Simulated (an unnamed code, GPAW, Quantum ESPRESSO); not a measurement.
# Angle-resolved view of monolayer LiC12, part 8 of 9

Wanted: the bands by layer, the work function or ionisation potential, and valence spectra of monolayer LiC12.

unnamed code, Quantum ESPRESSO 7.5 and GPAW 26.7.0; DFT, LDA, plane-wave PAW, default files, scalar-relativistic (the session's first sound run).

So far, work function, upper face (eV): step 3 (relaxation, LDA) 3.63; step 4 (layer-resolved bands, DOS and potential, LDA) 3.63; step 6 (Quantum ESPRESSO: planar potential) 3.64; step 9 (GPAW, plane waves, LDA, GPAW) 3.63.

**10. GPAW with atomic orbitals**

This step: DFT, LDA, PAW datasets of GPAW, numerical atomic orbitals (LCAO), scalar-relativistic (GPAW 26.7.0).

An atomic-orbital basis pays off in large cells; this run shows what it costs in accuracy.

run.py reads:

```python
import json
import numpy as np
from ase import Atoms
from ase.parallel import paropen
from gpaw import GPAW, PW, FermiDirac, Mixer, MixerDif, setup_paths

atoms = Atoms(['C', 'C', 'C', 'C', 'C', 'C', 'Li', 'C', 'C', 'C', 'C', 'C', 'C'],
              cell=[[4.251004, -0.0, -0.0], [-2.125502, 3.681478, -0.0], [-0.0, -0.0, 18.716847]],
              scaled_positions=[[1.0, 0.333347, 0.593712], [0.333347, -0.0, 0.593712], [0.666653, 0.666653, 0.593712], [1.0, 0.666653, 0.593712], [0.666653, -0.0, 0.593712], [0.333347, 0.333347, 0.593712], [-0.0, 0.0, 0.5], [1.0, 0.666653, 0.406288], [0.666653, 0.0, 0.406288], [0.333347, 0.333347, 0.406288], [1.0, 0.333347, 0.406288], [0.333347, 0.0, 0.406288], [0.666653, 0.666653, 0.406288]],
              pbc=(True, True, True))
params = dict(mode='lcao',
              xc='LDA',
              kpts={'size': (12, 12, 1), 'gamma': True},
              occupations=FermiDirac(0.05),
              nbands=-11,
              maxiter=200,
              txt='gs.txt',
              basis='dzp',
              h=0.2,
              mixer=Mixer(0.05, 8, 80))
atoms.calc = calc = GPAW(**params)
atoms.get_potential_energy()
ef = calc.get_fermi_level()
nk, ns = len(calc.get_ibz_k_points()), calc.get_number_of_spins()
out = dict(free=atoms.get_potential_energy(force_consistent=True), ef=ef, nel=calc.get_number_of_electrons(), cell=atoms.cell[:], frac=atoms.get_scaled_positions(wrap=False),
           eig=[[calc.get_eigenvalues(k, s) for k in range(nk)] for s in range(ns)], forces=atoms.get_forces(apply_constraint=False))
out['v'] = calc.get_electrostatic_potential().mean(axis=(0, 1))
out['site_potential'] = calc.get_atomic_electrostatic_potentials()
dos = calc.dos(shift_fermi_level=False)
e = ef + np.arange(-30, 12, 0.05)
out['e'], out['dos'] = e - ef, dos.raw_dos(e, width=0.15)
kpts = [[0.333333, 0.333333, 0.0], [0.3125, 0.3125, 0.0], [0.291667, 0.291667, 0.0], [0.270833, 0.270833, 0.0], ..., [0.354167, 0.291667, 0.0]]  # list cut here
bands = calc.fixed_density(kpts=kpts, symmetry='off', txt='bands.txt')
out['band_e'] = [[bands.get_eigenvalues(k, s) for k in range(len(kpts))] for s in range(ns)]
bands.write('bands.gpw', mode='all')
with paropen('out.json', 'w') as f:
    json.dump(out, f, default=lambda a: a.tolist())
```

The run is started by

```sh
> OMP_NUM_THREADS=1 mpirun -n 4 gpaw python run.py > run.log
```

Numbers of over 12 decimals in the logs are rounded to 6 here.

What it wrote:

```text
__  _  _
 | _ |_)|_||  |
 |__||  | ||/\| - 26.7.0

units:  Angstrom and eV
cores:  4
OpenMP: True

Versions:

Paths:

Git-hashes:

OMP_NUM_THREADS: 1

Environment variables:
  GPAW_CPUPY:          False
  GPAW_DEBUG:          False
  GPAW_MPI_BACKEND:    cgpaw
  GPAW_MPI_OPTIONS:    None
  GPAW_NO_C_EXTENSION: False
  GPAW_NO_GPU_MPI:     False
  GPAW_TRACE:          False
  GPAW_USE_GPUS:       False

Input parameters:
  mode=LCAO(),
  basis={'default': 'dzp'},
  h=0.2,
  kpts=MonkhorstPack(size=(12, 12, 1), gamma=True),
  maxiter=200,
  mixer=Pulay(name='pulay', nmaxold=8, beta=0.05, weight=80, sigma=0.015, g_ss=None),
  nbands=-11,
  occupations=Occupations(name='fermi-dirac', width=0.05, fixmagmom=False),
  xc=XC(name='LDA')

          C C   CC
           C  C

       Li
            C   C
          CC  C  C

Atoms  # Å, Bohr magnetons
|    | symbol |        x |        y |         z |    initial magnetic moments |
|----|--------|----------|----------|-----------|-----------------------------|
|  0 |      C | 3.542474 | 1.227210 | 11.112417 | ( 0.0000,  0.0000,  0.0000) |
|  1 |      C | 1.417059 | 0.000000 | 11.112417 | ( 0.0000,  0.0000,  0.0000) |
|  2 |      C | 1.416972 | 2.454268 | 11.112417 | ( 0.0000,  0.0000,  0.0000) |
|  3 |      C | 2.834032 | 2.454268 | 11.112417 | ( 0.0000,  0.0000,  0.0000) |
|  4 |      C | 2.833945 | 0.000000 | 11.112417 | ( 0.0000,  0.0000,  0.0000) |
|  5 |      C | 0.708530 | 1.227210 | 11.112417 | ( 0.0000,  0.0000,  0.0000) |
|  6 |     Li | 0.000000 | 0.000000 |  9.358424 | ( 0.0000,  0.0000,  0.0000) |
|  7 |      C | 2.834032 | 2.454268 |  7.604430 | ( 0.0000,  0.0000,  0.0000) |
|  8 |      C | 2.833945 | 0.000000 |  7.604430 | ( 0.0000,  0.0000,  0.0000) |
|  9 |      C | 0.708530 | 1.227210 |  7.604430 | ( 0.0000,  0.0000,  0.0000) |
| 10 |      C | 3.542474 | 1.227210 |  7.604430 | ( 0.0000,  0.0000,  0.0000) |
| 11 |      C | 1.417059 | 0.000000 |  7.604430 | ( 0.0000,  0.0000,  0.0000) |
| 12 |      C | 1.416972 | 2.454268 |  7.604430 | ( 0.0000,  0.0000,  0.0000) |

Unit cell  # Å
| periodic |         x |         y |         z |   lengths |     angles |
|----------|-----------|-----------|-----------|-----------|------------|
|      yes |  4.251004 | -0.000000 | -0.000000 |  4.251004 |  90.000000 |
|      yes | -2.125502 |  3.681478 | -0.000000 |  4.251004 |  90.000000 |
|      yes | -0.000000 | -0.000000 | 18.716847 | 18.716847 | 119.999996 |

Number of symmetries: 8
Symmetry operations  # r_c * U_cc + t_c -> r_c
|   | kind |            matrix            |
|---|------|------------------------------|
| 0 |  E   |  1, 0, 0,  0, 1, 0,  0, 0, 1 |
| 1 |  σ   |  1, 0, 0,  0, 1, 0,  0, 0,-1 |
| 2 |  σ   |  1, 0, 0, -1,-1, 0,  0, 0, 1 |
| 3 |  C2  |  1, 0, 0, -1,-1, 0,  0, 0,-1 |
| 4 |  σ   | -1, 0, 0,  1, 1, 0,  0, 0, 1 |
| 5 |  C2  | -1, 0, 0,  1, 1, 0,  0, 0,-1 |
| 6 |  C2  | -1, 0, 0,  0,-1, 0,  0, 0, 1 |
| 7 |  i   | -1, 0, 0,  0,-1, 0,  0, 0,-1 |

BZ-sampling:
  Number of BZ points: 144
  Number of IBZ points: 43

  Monkhorst-Pack size: [12, 12, 1]
  Monkhorst-Pack shift: [0.041667, 0.041667, 0.0]

K-points  # in reciprocal-cell coordinates
|     |                                coordinates |     weight |
|-----|--------------------------------------------|------------|
|   0 | ( -0.00000000,  -0.00000000,   0.00000000) | 0.00694444 |
|   1 | ( -0.00000000,   0.08333333,   0.00000000) | 0.01388889 |
|   2 | ( -0.00000000,   0.16666667,   0.00000000) | 0.01388889 |
|   3 | ( -0.00000000,   0.25000000,   0.00000000) | 0.01388889 |
|   4 | ( -0.00000000,   0.33333333,   0.00000000) | 0.01388889 |
|   5 | ( -0.00000000,   0.41666667,   0.00000000) | 0.01388889 |
|   6 | ( -0.00000000,   0.50000000,   0.00000000) | 0.00694444 |
|   7 | (  0.08333333,  -0.00000000,   0.00000000) | 0.02777778 |
|   8 | (  0.08333333,   0.08333333,   0.00000000) | 0.02777778 |
|   9 | (  0.08333333,   0.16666667,   0.00000000) | 0.02777778 |
| ... |                                            |            |
|  42 | (  0.50000000,   0.50000000,   0.00000000) | 0.01388889 |

basis functions: 161
Spin-components: 1 (collinear spins)
Bands:           35
Projectors:      63
Spin-degeneracy: 2
Datatype:        <class 'complex'>

  Storage: CPU
  Wave functions: 3_876_880 bytes (969_220 per core)

Parallelization:
  kpt:    4
  domain: 1
  band:   1

Density:
  Valence electrons: 49.0
  Components: 1
  Grid points: [20 20 92]
  Charge: 0.0  # |e|

Potential:
  Grid points: [20 20 92]

species:
  C:
    name:    Carbon
    Z:       6.0
    valence: 4
    core:    2
    charge:  0.0  # [|e|]
    file:    C.LDA.gz
    compensation charges:
      type: gauss
      rc: 0.20  # [Å]
      lmax: 2
    cutoffs:
      filter: 1.14  # [Å]
      core: 1.14  # [Å]
    projectors
    | kind |    occ | energy [eV] | rcut [Å] |
    |------|--------|-------------|----------|
    |   2s |  2.000 |     -13.639 |    0.635 |
    |   2p |  2.000 |      -5.414 |    0.635 |
    |    s |        |      13.573 |    0.635 |
    |    p |        |      21.797 |    0.635 |
    |    d |        |       0.000 |    0.635 |

    LCAO basis set for C:
      Name: dzp
      File: C.dzp.basis.gz
      Number of radial functions: 5
      Number of spherical harmonics: 13
        l=0, rc=5.5469 Bohr: 2s-sz confined orbital
        l=1, rc=6.6719 Bohr: 2p-sz confined orbital
        l=0, rc=3.0312 Bohr: 2s-dz split-valence wave
        l=1, rc=3.7500 Bohr: 2p-dz split-valence wave
        l=2, rc=6.6719 Bohr: d-type Gaussian polarization
      Number of RI-basis functions 0

  Li:
    name:    Lithium
    Z:       3.0
    valence: 1
    core:    2
    charge:  0.0  # [|e|]
    file:    Li.LDA.gz
    compensation charges:
      type: gauss
      rc: 0.33  # [Å]
      lmax: 2
    cutoffs:
      filter: 1.91  # [Å]
      core: 2.55  # [Å]
    projectors
    | kind |    occ | energy [eV] | rcut [Å] |
    |------|--------|-------------|----------|
    |   2s |  1.000 |      -2.874 |    1.058 |
    |   2p |  0.000 |      -1.126 |    1.058 |
    |    s |        |      24.338 |    1.058 |

    LCAO basis set for Li:
      Name: dzp
      File: Li.dzp.basis.gz
      Number of radial functions: 3
      Number of spherical harmonics: 5
        l=0, rc=10.8906 Bohr: 2s-sz confined orbital
        l=0, rc=6.6719 Bohr: 2s-dz split-valence wave
        l=1, rc=10.8906 Bohr: p-type Gaussian polarization
      Number of RI-basis functions 0

Reference energy: -12425.239249  # eV

eigensolver:
  <gpaw.new.lcao.eigensolver.LCAOEigensolver object at 0x1455b34f41a0>
density mixing:
  Pulay-Mixer
[...]
|----------|-----------|-----------|-----------|-----------|------------|
|      yes |  4.251004 | -0.000000 | -0.000000 |  4.251004 |  90.000000 |
|      yes | -2.125502 |  3.681478 | -0.000000 |  4.251004 |  90.000000 |
|      yes | -0.000000 | -0.000000 | 18.716847 | 18.716847 | 119.999996 |

Number of symmetries: 8
Symmetry operations  # r_c * U_cc + t_c -> r_c
|   | kind |            matrix            |
|---|------|------------------------------|
| 0 |  E   |  1, 0, 0,  0, 1, 0,  0, 0, 1 |
| 1 |  σ   |  1, 0, 0,  0, 1, 0,  0, 0,-1 |
| 2 |  σ   |  1, 0, 0, -1,-1, 0,  0, 0, 1 |
| 3 |  C2  |  1, 0, 0, -1,-1, 0,  0, 0,-1 |
| 4 |  σ   | -1, 0, 0,  1, 1, 0,  0, 0, 1 |
| 5 |  C2  | -1, 0, 0,  1, 1, 0,  0, 0,-1 |
| 6 |  C2  | -1, 0, 0,  0,-1, 0,  0, 0, 1 |
| 7 |  i   | -1, 0, 0,  0,-1, 0,  0, 0,-1 |

BZ-sampling:
  Number of BZ points: 144
  Number of IBZ points: 43

  Monkhorst-Pack size: [12, 12, 1]
  Monkhorst-Pack shift: [0.041667, 0.041667, 0.0]

K-points  # in reciprocal-cell coordinates
|     |                                coordinates |     weight |
|-----|--------------------------------------------|------------|
|   0 | ( -0.00000000,  -0.00000000,   0.00000000) | 0.00694444 |
|   1 | ( -0.00000000,   0.08333333,   0.00000000) | 0.01388889 |
|   2 | ( -0.00000000,   0.16666667,   0.00000000) | 0.01388889 |
|   3 | ( -0.00000000,   0.25000000,   0.00000000) | 0.01388889 |
|   4 | ( -0.00000000,   0.33333333,   0.00000000) | 0.01388889 |
|   5 | ( -0.00000000,   0.41666667,   0.00000000) | 0.01388889 |
|   6 | ( -0.00000000,   0.50000000,   0.00000000) | 0.00694444 |
|   7 | (  0.08333333,  -0.00000000,   0.00000000) | 0.02777778 |
|   8 | (  0.08333333,   0.08333333,   0.00000000) | 0.02777778 |
|   9 | (  0.08333333,   0.16666667,   0.00000000) | 0.02777778 |
| ... |                                            |            |
|  42 | (  0.50000000,   0.50000000,   0.00000000) | 0.01388889 |

basis functions: 161
Spin-components: 1 (collinear spins)
Bands:           35
Projectors:      63
Spin-degeneracy: 2
Datatype:        <class 'complex'>

  Storage: CPU
  Wave functions: 3_876_880 bytes (969_220 per core)

Parallelization:
  kpt:    4
  domain: 1
  band:   1

Density:
  Valence electrons: 49.0
  Components: 1
  Grid points: [20 20 92]
  Charge: 0.0  # |e|

Potential:
  Grid points: [20 20 92]

species:
  C:
    name:    Carbon
    Z:       6.0
    valence: 4
    core:    2
    charge:  0.0  # [|e|]
    file:    C.LDA.gz
    compensation charges:
      type: gauss
      rc: 0.20  # [Å]
      lmax: 2
    cutoffs:
      filter: 1.14  # [Å]
      core: 1.14  # [Å]
    projectors
    | kind |    occ | energy [eV] | rcut [Å] |
    |------|--------|-------------|----------|
    |   2s |  2.000 |     -13.639 |    0.635 |
    |   2p |  2.000 |      -5.414 |    0.635 |
    |    s |        |      13.573 |    0.635 |
    |    p |        |      21.797 |    0.635 |
    |    d |        |       0.000 |    0.635 |

    LCAO basis set for C:
      Name: dzp
      File: C.dzp.basis.gz
      Number of radial functions: 5
      Number of spherical harmonics: 13
        l=0, rc=5.5469 Bohr: 2s-sz confined orbital
        l=1, rc=6.6719 Bohr: 2p-sz confined orbital
        l=0, rc=3.0312 Bohr: 2s-dz split-valence wave
        l=1, rc=3.7500 Bohr: 2p-dz split-valence wave
        l=2, rc=6.6719 Bohr: d-type Gaussian polarization
      Number of RI-basis functions 0

  Li:
    name:    Lithium
    Z:       3.0
    valence: 1
    core:    2
    charge:  0.0  # [|e|]
    file:    Li.LDA.gz
    compensation charges:
      type: gauss
      rc: 0.33  # [Å]
      lmax: 2
    cutoffs:
      filter: 1.91  # [Å]
      core: 2.55  # [Å]
    projectors
    | kind |    occ | energy [eV] | rcut [Å] |
    |------|--------|-------------|----------|
    |   2s |  1.000 |      -2.874 |    1.058 |
    |   2p |  0.000 |      -1.126 |    1.058 |
    |    s |        |      24.338 |    1.058 |

    LCAO basis set for Li:
      Name: dzp
      File: Li.dzp.basis.gz
      Number of radial functions: 3
      Number of spherical harmonics: 5
        l=0, rc=10.8906 Bohr: 2s-sz confined orbital
        l=0, rc=6.6719 Bohr: 2s-dz split-valence wave
        l=1, rc=10.8906 Bohr: p-type Gaussian polarization
      Number of RI-basis functions 0

Reference energy: -12425.239249  # eV

eigensolver:
  <gpaw.new.lcao.eigensolver.LCAOEigensolver object at 0x1455b361a060>
density mixing:
  Pulay-Mixer
  Linear mixing parameters: 0.05
  Old densities: 8
  Fourier metric: weight=80, sigma=0.015

occupation numbers:
  Fermi-Dirac:
    width: 0.0500  # eV

FastPoissonSolver using
    Stencil: 8*3+1=25 point O(h^6) finite-difference Laplacian
    FFT axes: [np.int64(0), np.int64(1), np.int64(2)]
    FST axes: []

xc functional:
  name: None
interpolation: tri-quintic # 5. degree polynomial

convergence criteria:
- Maximum [total energy] change in last 3 cyles: 0.0005 eV / valence electron
- Maximum integral of absolute [dens]ity change: 0.0001 electrons / valence electron
- Maximum integral of absolute [eigenst]ate change: 4e-08 eV^2 / valence electron
maximum number of iterations: 200

SCF iterations
|iter     |      energy | eigst |  dens |
|---------|-------------|-------|-------|
|iter:   1| -122.322012 |      c|       |
|iter:   2| -121.985827 |      c| -0.91 |
|iter:   3| -120.094972 |      c| -0.94 |
|iter:   4| -120.098089 |      c| -1.60 |
|iter:   5| -120.115828c|      c| -1.69 |
|iter:   6| -120.097210c|      c| -1.94 |
|iter:   7| -120.097143c|      c| -2.95 |
|iter:   8| -120.096916c|      c| -2.96 |
|iter:   9| -120.096897c|      c| -3.61 |
|iter:  10| -120.096894c|      c| -3.98 |
|iter:  11| -120.096894c|      c| -4.65c|

Converged in 11 steps
Energy contributions relative to reference atoms: (reference = -12425.239249)

Energy contributions:
  Kinetic:         104.437943
  Coulomb:        -100.449980
  Zero:              1.806208
  External:          0.000000
  Xc:             -125.882925
  Entropy:          -0.016281
  Spinorbit:         0.000000
  ----------------------------
  Free energy:    -120.105035
  Extrapolated:   -120.096894

dipole moment: (-18.058332, -31.277966, -0.000000)  # |e|*Ang

Fermi level: 0.528
Eigenvalues  # (at kpt = [-0.000, -0.000, 0.000])
| band index |      eig [eV] | occ [0-2] |
|------------|---------------|-----------|
|          0 |       -20.228 |     2.000 |
|        ... |               |           |
|         20 |        -1.519 |     2.000 |
|         21 |        -1.519 |     2.000 |
|         22 |        -1.001 |     2.000 |
|         23 |        -1.001 |     2.000 |
|         24 |        -0.563 |     2.000 |
|         25 |        -0.563 |     2.000 |
|         26 |        -0.377 |     2.000 |
|         27 |        -0.376 |     2.000 |
|         28 |         3.750 |     0.000 |
|         29 |         7.658 |     0.000 |
|         30 |         7.665 |     0.000 |
|         31 |         7.789 |     0.000 |
|         32 |         7.797 |     0.000 |
|         33 |         8.630 |     0.000 |
|         34 |         9.823 |     0.000 |

No gap
No difference between direct/indirect transitions

Forces  # eV/Ang
|        x |        y |        z |
|----------|----------|----------|
| -0.00163 |  0.01256 |  0.05151 |  # C    0
|  0.02074 | -0.00000 |  0.05152 |  # C    1
| -0.00163 | -0.01256 |  0.05151 |  # C    2
|  0.00163 | -0.01256 |  0.05151 |  # C    3
| -0.02074 |  0.00000 |  0.05152 |  # C    4
|  0.00163 |  0.01256 |  0.05151 |  # C    5
| -0.00000 |  0.00000 |  0.00000 |  # Li   6
|  0.00163 | -0.01256 | -0.05151 |  # C    7
| -0.02074 |  0.00000 | -0.05152 |  # C    8
|  0.00163 |  0.01256 | -0.05151 |  # C    9
| -0.00163 |  0.01256 | -0.05151 |  # C   10
|  0.02074 | -0.00000 | -0.05152 |  # C   11
| -0.00163 | -0.01256 | -0.05151 |  # C   12

```

Numbers from this step:

```
free energy               : -120.1050 eV
Fermi energy              : 0.5278 eV
work function, upper face : 3.52 eV
work function, lower face : 3.52 eV
DOS at the Fermi level    : 1.931 states/eV/cell
```

A(k,E), total over k along the path and E. Zero: Fermi level.

Ten even steps from '0' (0.0 eV⁻¹) to '9' (10.5 eV⁻¹), each cell a mean:
```
421000011111001111001000000014
123200000000000000010000000010
002220000000000000000000000100
000122000000000000100000001000
000012220000000001100000010000
000001322000000011001111110000
000000022200000122110000100000
000000001221002211111111000000
000000000121321210000000000000
000000000004552000000000000000
000000000012312000000000000000
000000000222321210000000000000
000000002121002211100000000000
000000032300000122001111100000
000002312000000011211000010000
000021220156665301110111101100
002213113410000342101000001000
231222322000000023310100000112
233131020000000001222110011242
445200200000000000112213321134
971102000000000000022233348999
026322000000000000012358995310
```
Columns: k along the path (Å⁻¹) from 0 to 2.33; rows upwards: E (eV) from -7.7 to 3.7.

(Part 8 of 9 ends here.)

[Logs are printed without paths, hosts, clocks, repeated set-up lines and the standing remarks that a program may print on its own settings, such as how far it seeks lower states.]

[Hosts, paths, dates, database ids (printed as entryN), source tags and the programs' standing remarks are cut or masked in the printed files.]

[Maps of the electrostatic potential energy from the unnamed code leave out the sawtooth potential of an applied field or a dipole correction, so their vacuum need not be flat; work functions include it.]
